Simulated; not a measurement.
# Ge3N4 (Fd-3m): the dielectric response by several routes, part 2 of 2

Wanted: ε∞ of Ge3N4 (Fd-3m) from perturbation theory, a sum over states and the RPA step of G0W0, with cost.

Linear response on PBE, plane waves, PAW. Known limits of the many-body steps: not at the basis limit; no spin-orbit coupling.

So far. Step 2 (Response to a homogeneous field): One over ε∞ averages 0.14, under the quarter of exact exchange in PBE0, which by this rule of thumb may open the gap too far.

## Step 3: Independent-particle spectrum

The independent-particle spectrum shows where the oscillator strength lies, before excitons and local fields.

This step: independent-particle optics on PBE, plane waves, PAW; PAW set soft_1.

File input.yaml:

```yaml
crystal:
  lattice:
    - [0.0, 4.15455, 4.15455]
    - [4.15455, 0.0, 4.15455]
    - [4.15455, 4.15455, 0.0]
  atoms:
    - { symbol: Ge, position: [0.625, 0.625, 0.625] }
    - { symbol: Ge, position: [0.125, 0.625, 0.625] }
    - { symbol: Ge, position: [0.625, 0.625, 0.125] }
    - { symbol: Ge, position: [0.625, 0.125, 0.625] }
    - { symbol: Ge, position: [0.0, 0.0, 0.0] }
    - { symbol: Ge, position: [0.25, 0.25, 0.25] }
    - { symbol: "N", position: [0.3832, 0.3832, 0.3832] }
    - { symbol: "N", position: [0.3996, 0.8668, 0.8668] }
    - { symbol: "N", position: [0.3832, 0.3832, 0.8504] }
    - { symbol: "N", position: [0.8668, 0.3996, 0.8668] }
    - { symbol: "N", position: [0.8504, 0.3832, 0.3832] }
    - { symbol: "N", position: [0.8668, 0.8668, 0.8668] }
    - { symbol: "N", position: [0.3832, 0.8504, 0.3832] }
    - { symbol: "N", position: [0.8668, 0.8668, 0.3996] }
kpoints:
  mp_grid: { grid: [6, 6, 6] }
hamiltonian:
  xc: pbe
  pseudopotentials: { kind: paw, paw: { folder: soft_1 } }
scf:
  occupations: { method: fixed }
  n_extra_bands: 98
output:
  optics: { e_range: [0, 25], de: 0.1, sigma: 0.2 }
```

The run is started by

```bash
$ dft run input.yaml --threads 2 --pin off --max-ram 73728MiB --backend cuda --events-out ev --progress --plain --runs-dir out --devices 1 --max-vram 13GiB
```

Numbers of over 12 decimals in the logs are rounded to 6 here.

The program printed:

```text
[...]
GPUs: using 1 of 1 available (devices: 1).
[...]
GPU FFT provider: cuFFT
GPU libraries: cuBLAS 13.8.2, cuFFT 12.4.0, cuSOLVER 12.3.4
Crystal: 14 atoms, lattice volume = 143.417 Å³
Basis set: ecut = 420 eV, 2741 PW (Γ)
Bands: 160, of which v1, the nominal top of the filled ones, is band 62 counted from 1 (61 counted from 0)
Symmetry: 48 space group operations
[...]
k-points: 16 of 216
[...]
GPU buffer pool allocated for 64000 grid points (all kernels)
[...]
SCF iter   1: F=—  HF=-28845.716638 eV  |F-HF|=—  |Δ(HF+E_count)|=         —  Δρ=1.20e-1  dr2=1.86e1  ethr=3.10e-3  ⟨swp⟩=4.3  Hψ=8718  notcnv=0  defer=1468
[...]
SCF iter  13: F=-28840.605565 eV  HF=-28840.605565 eV  |F-HF|=1.46e-11  |Δ(HF+E_count)|=  6.18e-11  Δρ=4.88e-8  dr2=2.81e-12  ethr=1.00e-12  ⟨swp⟩=2.0  Hψ=3616  notcnv=0
SCF 1 converged in 13 iterations: F = -28840.605565 eV  dr2 = 2.81e-12
[...]
Optics k sum: 0 of 16 k-points
Optics k sum: 1 of 16 k-points
[...]
Optics k sum: 16 of 16 k-points
[...]
SCF converged after 13 iterations
Free energy (F): -28840.605565 eV
[...]
Internal energy: -28840.605565 eV  (E = F + TS)
E sigma→0 (E₀):  -28840.605565 eV
Fermi energy:    11.525752 eV
[...]
--- Band table (eV; the first three rows and the last of 16) ---
  k-point 0: bands = [... 58 lower, 11.2263, 11.5258, 11.5258, 11.5258, 13.4212, 13.6667, 13.6667, 13.6667, ... 94 higher]
  k-point 1: bands = [... 58 lower, 11.0890, 11.4014, 11.4316, 11.4316, 13.8832, 14.1366, 14.1366, 14.2705, ... 94 higher]
  k-point 2: bands = [... 58 lower, 10.8928, 11.1318, 11.4384, 11.4384, 14.5109, 15.2111, 15.2111, 15.2512, ... 94 higher]
  k-point 15: bands = [... 58 lower, 10.2374, 10.2374, 11.2096, 11.2096, 16.4826, 16.4826, 17.0364, 17.0364, ... 94 higher]
```

Run time: 31 s. Hardware: 1 × NVIDIA H100 80GB HBM3 (shared by 6 runs) with 2 threads of AMD EPYC 7R13 (Zen 3), shared host; peak memory 2.2 GiB; 42 s of CPU time.

Numbers from this step:

| Property | Result |
| --- | --- |
| ε∞ without local fields (xx, yy, zz) | 7.268, 7.268, 7.268 |
| electrons in the f-sum (xx, yy, zz) | 60.80, 60.80, 60.80 |
| bands in the explicit sum (the static value is completed to all bands) | 160 |

The sum gives ε∞ = 7.27 without local fields.

Independent particles, no local fields, Gaussian width 0.2 eV. ε₂, xx=yy=zz against photon energy; read off at these points:

```csv
photon energy (eV),"ε₂, xx=yy=zz"
1.0,0
2.0,0.0108
3.0,1.29
4.0,2.67
5.0,5.63
6.0,8.17
7.0,10.9
8.0,10.2
9.0,7.16
10.0,5.54
11.0,4.99
11.2,5.36
12.0,4.19
13.0,3.40
14.0,3.00
15.0,1.94
16.0,1.56
17.0,1.14
18.0,0.892
19.0,0.652
20.0,0.608
21.0,0.451
22.0,0.397
23.0,0.276
24.0,0.287
25.0,0.298
```

Independent particles, no local fields, Gaussian width 0.2 eV. The loss function, xx=yy=zz by photon energy; read off at these points:

```csv
photon energy (eV),"loss function, xx=yy=zz"
2,1.6e-4
3,0.0157
4,0.0241
5,0.0428
6,0.0558
7,0.0766
8,0.0963
9,0.134
10,0.164
11,0.200
12,0.220
13,0.237
14,0.241
15,0.296
16,0.338
17,0.442
18,0.497
19,0.912
20,1.13
21,1.38
22,2.22
23,3.62
24,2.81
25,2.10
```

## Step 4: RPA screening from the G0W0 run

G0W0 replaces the xc potential by the self-energy, built once from these orbitals. Only a window of levels is corrected, while the sums run over the empty bands that the input names. This step takes PAW set soft_1 files.

This step: G0W0 on PBE, plane waves, PAW; PAW set soft_1.

input.yaml: that of step 3 with these lines changed.

```diff
@@ -21,3 +21,3 @@
 kpoints:
-  mp_grid: { grid: [6, 6, 6] }
+  mp_grid: { grid: [4, 4, 4] }
 hamiltonian:
@@ -27,4 +27,7 @@
   occupations: { method: fixed }
-  n_extra_bands: 98
-output:
-  optics: { e_range: [0, 25], de: 0.1, sigma: 0.2 }
+gw:
+  n_empty_bands: 786
+  ecut_chi: 180.0
+  qp_bands: [v4, c4]
+  qp_kpoints: band_edges
+  screening: { model: contour_deformation }
```

The program printed:

```text
GPUs: using 1 of 1 available (devices: 1).
[...]
GPU FFT provider: cuFFT
GPU libraries: cuBLAS 13.8.2, cuFFT 12.4.0, cuSOLVER 12.3.4
Crystal: 14 atoms, lattice volume = 143.417 Å³
Basis set: ecut = 420 eV, 2741 PW (Γ)
Bands: 76, of which v1, the nominal top of the filled ones, is band 62 counted from 1 (61 counted from 0)
Symmetry: 48 space group operations
[...]
k-points: 8 of 64
[...]
0    66     13.6668   -10.8905    -3.9585   -15.1281  0.8149    13.9465    13.9460  root
[...]
7    63     16.5868   -12.8601    -5.0821   -18.6900  0.7758    17.3416    17.3345  root
     7    64     16.5868   -12.8601    -5.0821   -18.6900  0.7758    17.3416    17.3345  root
     7    65     17.1341   -13.1267    -5.0610   -18.9230  0.7842    17.8757    17.8694  root
     7    66     17.1341   -13.1267    -5.0610   -18.9230  0.7842    17.8757    17.8694  root
[key lines of the parts left out:]
SCF converged after 9 iterations
Free energy (F): -28840.597995 eV
Fermi energy:    11.533242 eV
```

The job ended after 73 s (1 × NVIDIA H100 80GB HBM3 (shared by 6 runs) with 2 threads; peak memory 2.6 GiB).

Numbers from this step:

```yaml
bands_summed: 848
rpa_eps_infinity_on_this_mesh_eigenvalues: 7.017, 7.017, 7.017
plane_waves_in_the_screening_matrix: 749
g0w0_gap_on_the_mesh: 2.945 eV
k_of_the_valence_top: 0, 0.25, -0.25
k_of_the_conduction_bottom: 0, 0, 0
starting_gap_on_the_mesh: 1.888 eV
least_direct_g0w0_gap_on_the_computed_points: 2.975 eV
```

The gap on the mesh goes from 1.89 eV to 2.94 eV, a correction of +1.06 eV, though a band edge has moved to another state.

Mean over the mesh in bins of 0.25 1/Å. Table of static inverse dielectric function, diagonal by length of q+G:

```csv
length of q+G (Å⁻¹),"static inverse dielectric function, diagonal"
0.33,0.174
0.48,0.195
0.75,0.250
1.27,0.375
1.50,0.435
1.73,0.489
1.98,0.547
2.49,0.652
2.75,0.697
3.00,0.736
3.25,0.769
3.77,0.825
4.02,0.848
4.26,0.867
4.50,0.884
5.01,0.916
5.25,0.930
5.50,0.941
5.75,0.951
6.25,0.967
6.50,0.972
6.75,0.978
```

## Step 5: The values together

Times are wall times on 1 × NVIDIA H100 80GB HBM3 (shared by 6 runs) with 2 threads of AMD EPYC 7R13 (Zen 3), shared host, good to a factor of about two.

```csv
method,mesh,"ε∞, low",middle,high,mean,time
perturbation theory (local fields and xc kernel),4×4×4 (response on 512 points),7.13,7.13,7.13,7.13,43 s
sum over states (no local fields),6×6×6,7.27,7.27,7.27,7.27,31 s
"RPA with local fields, on the GW mesh",4×4×4,7.02,7.02,7.02,7.02,73 s
```

## Step 6: Summary of results

```
perturbation theory (local fields and xc kernel) : 7.13, 7.13, 7.13
sum over states (no local fields)                : 7.27, 7.27, 7.27
RPA with local fields, on the GW mesh            : 7.02, 7.02, 7.02
```

Mean Born effective charge: Ge1 4.05, Ge5 3.63, N7 -2.93 e. The ε₂, xx=yy=zz has its highest peak at 7.1 eV. The loss function, xx=yy=zz has its highest peak at 23.1 eV. The sum without local fields gives 7.27 in the mean against 7.13 by perturbation theory; local fields lower ε∞ and the xc kernel gives part of it back, though the sum also carries the error of its own mesh. The RPA values on the 4×4×4 mesh average 0.98 times those of perturbation theory (means 7.02 and 7.13). Without the xc kernel RPA should lie a little lower, and the mean does, by little. PBE usually puts the gap too low, which tends to raise ε∞. Ions are clamped, so the lattice part of the static constant is not in these numbers.

[Paths, hosts, dates, memory and timing lines, banners, echoed tables and standing remarks are left out of the program output.]

[Logs are printed without paths, hosts, clocks, repeated set-up lines and the standing remarks that a program may print on its own settings, such as how far it seeks lower states.]

[Runs of the session that timed out or met a known fault of the program may be left out.]

[Cells called generated may have been cut or substituted from an entry of the Crystallography Open Database or the Materials Project.]

[Hosts, paths, dates, database ids (printed as entryN), source tags and the programs' standing remarks are cut or masked in the printed files.]
